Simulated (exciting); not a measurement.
Consider SrZrO3, space group P4mm.

```xyz
5
Lattice="4.1769 0.0000 0.0000 0.0000 4.1769 0.0000 0.0000 0.0000 4.2750" Properties=species:S:1:pos:R:3 pbc="T T T"
Zr    0.0000    0.0000    0.0197
Sr    2.0884    2.0884    2.3896
O     0.0000    2.0884    4.0643
O     2.0884    0.0000    4.0643
O     0.0000    0.0000    2.0477
```

Absorber: atom 1, with 1 O at 2.03 Å, 4 O at 2.10 Å and 1 O at 2.25 Å (distorted octahedral, site symmetry 4mm). Method: exciting, all-electron LAPW+lo, LDA, exchange and screened direct term (singlet BSE), 3×3×3 shifted k points, 37 conduction bands, |G+q| up to 3 bohr⁻¹ (2 in the exchange term), full RPA screening with nempty = 63, Lorentzian half width 0.79 eV.

Q: What does the Zr L₃ spectrum look like, and is there a bound core exciton?

Bound core exciton? Yes on this mesh: the first bright state (over 5 % of the brightest) lies at -2.66 eV from the Kohn–Sham onset and at -2.91 eV from the lowest bare transition of its own mesh. Maxima (height): -2.5 eV (1.00) and 0.3 eV (0.69).

Energy from the Kohn–Sham onset, core level to the lowest empty state found on the meshes used; Im ε in relative units:

```tsv
E (eV)	Im ε
-8.5	0.02
-8.0	0.03
-7.5	0.03
-7.0	0.04
-6.5	0.05
-6.0	0.06
-5.5	0.08
-5.0	0.11
-4.5	0.15
-4.0	0.24
-3.5	0.42
-3.0	0.75
-2.5	1.00
-2.0	0.74
-1.5	0.47
-1.0	0.39
-0.5	0.45
0.0	0.63
0.5	0.68
1.0	0.56
1.5	0.40
2.0	0.27
2.5	0.19
3.0	0.14
3.5	0.12
4.0	0.11
4.5	0.10
5.0	0.09
5.5	0.07
6.0	0.07
6.5	0.06
7.0	0.06
7.5	0.05
8.0	0.05
8.5	0.06
9.0	0.06
9.5	0.06
10.0	0.06
10.5	0.06
11.0	0.06
11.5	0.06
12.0	0.07
12.5	0.07
13.0	0.08
13.5	0.08
14.0	0.09
14.5	0.09
15.0	0.08
15.5	0.08
16.0	0.08
16.5	0.07
17.0	0.07
17.5	0.07
18.0	0.07
18.5	0.06
19.0	0.06
19.5	0.05
20.0	0.04
20.5	0.04
21.0	0.04
21.5	0.04
22.0	0.04
22.5	0.04
```

Binding energies aren't converged on 27 k points, and fine structure above the first lines is partly noise of the mesh. The kernel cutoff is low for a compact core orbital, so the effect of exchange is a lower bound. The zero comes from the unshifted 4×4×4 ground-state mesh; it is exact only where the band minimum lies on that mesh. The conduction states carry no spin here, so the exchange coupling to the spinor core hole is only partly held. This core level is treated alone, with no coupling to its spin–orbit partner. The structure is a Materials Project entry, computed there, and may be a hypothetical form.

Measured cost of this study's runs, whether or not they are used above (exciting, LDA, LAPW, SrZrO3, 5 atoms), on shared hosts:

| run | k-mesh | empty bands | hardware | runs | wall time |
| --- | --- | --- | --- | --- | --- |
| SCF | 4×4×4 | – | 4 MPI ranks of Intel Xeon at 2.70GHz | 2 | 1.8 to 1.9 min each |
| core-level BSE | 3×3×3 | 37 | 4 MPI ranks of Intel Xeon at 2.70GHz | 1 | 20 min |
| independent-particle core spectrum, from stored matrix elements | 3×3×3 | 37 | 4 threads of Intel Xeon at 2.70GHz | 1 | 3 s |
| core-level BSE without the direct term, from stored matrix elements | 3×3×3 | 37 | 4 threads of Intel Xeon at 2.70GHz | 1 | 80 s |
| core-level BSE without exchange, from stored matrix elements | 3×3×3 | 37 | 4 threads of Intel Xeon at 2.70GHz | 1 | 90 s |
| core-level BSE, from stored matrix elements | 3×3×3 | 37 | 4 threads of Intel Xeon at 2.70GHz | 1 | 88 s |
| SCF (altered settings) | 4×4×4 | – | 4 MPI ranks of Intel Xeon at 2.70GHz | 1 | 2.2 min |
| core-level BSE (altered settings) | 2×2×2 | 37 | 4 MPI ranks of Intel Xeon at 2.70GHz | 1 | 5.3 min |

Each time is that of one step. Some steps read the files of earlier runs, which need not all be listed here.

[Banner, clock and machine lines of the logs are left out without a mark of their own.]

[Logs are printed without paths, hosts, clocks, repeated set-up lines and the standing remarks that a program may print on its own settings, such as how far it seeks lower states.]

[Hosts, paths, dates, database ids (printed as entryN), source tags and the programs' standing remarks are cut or masked in the printed files.]
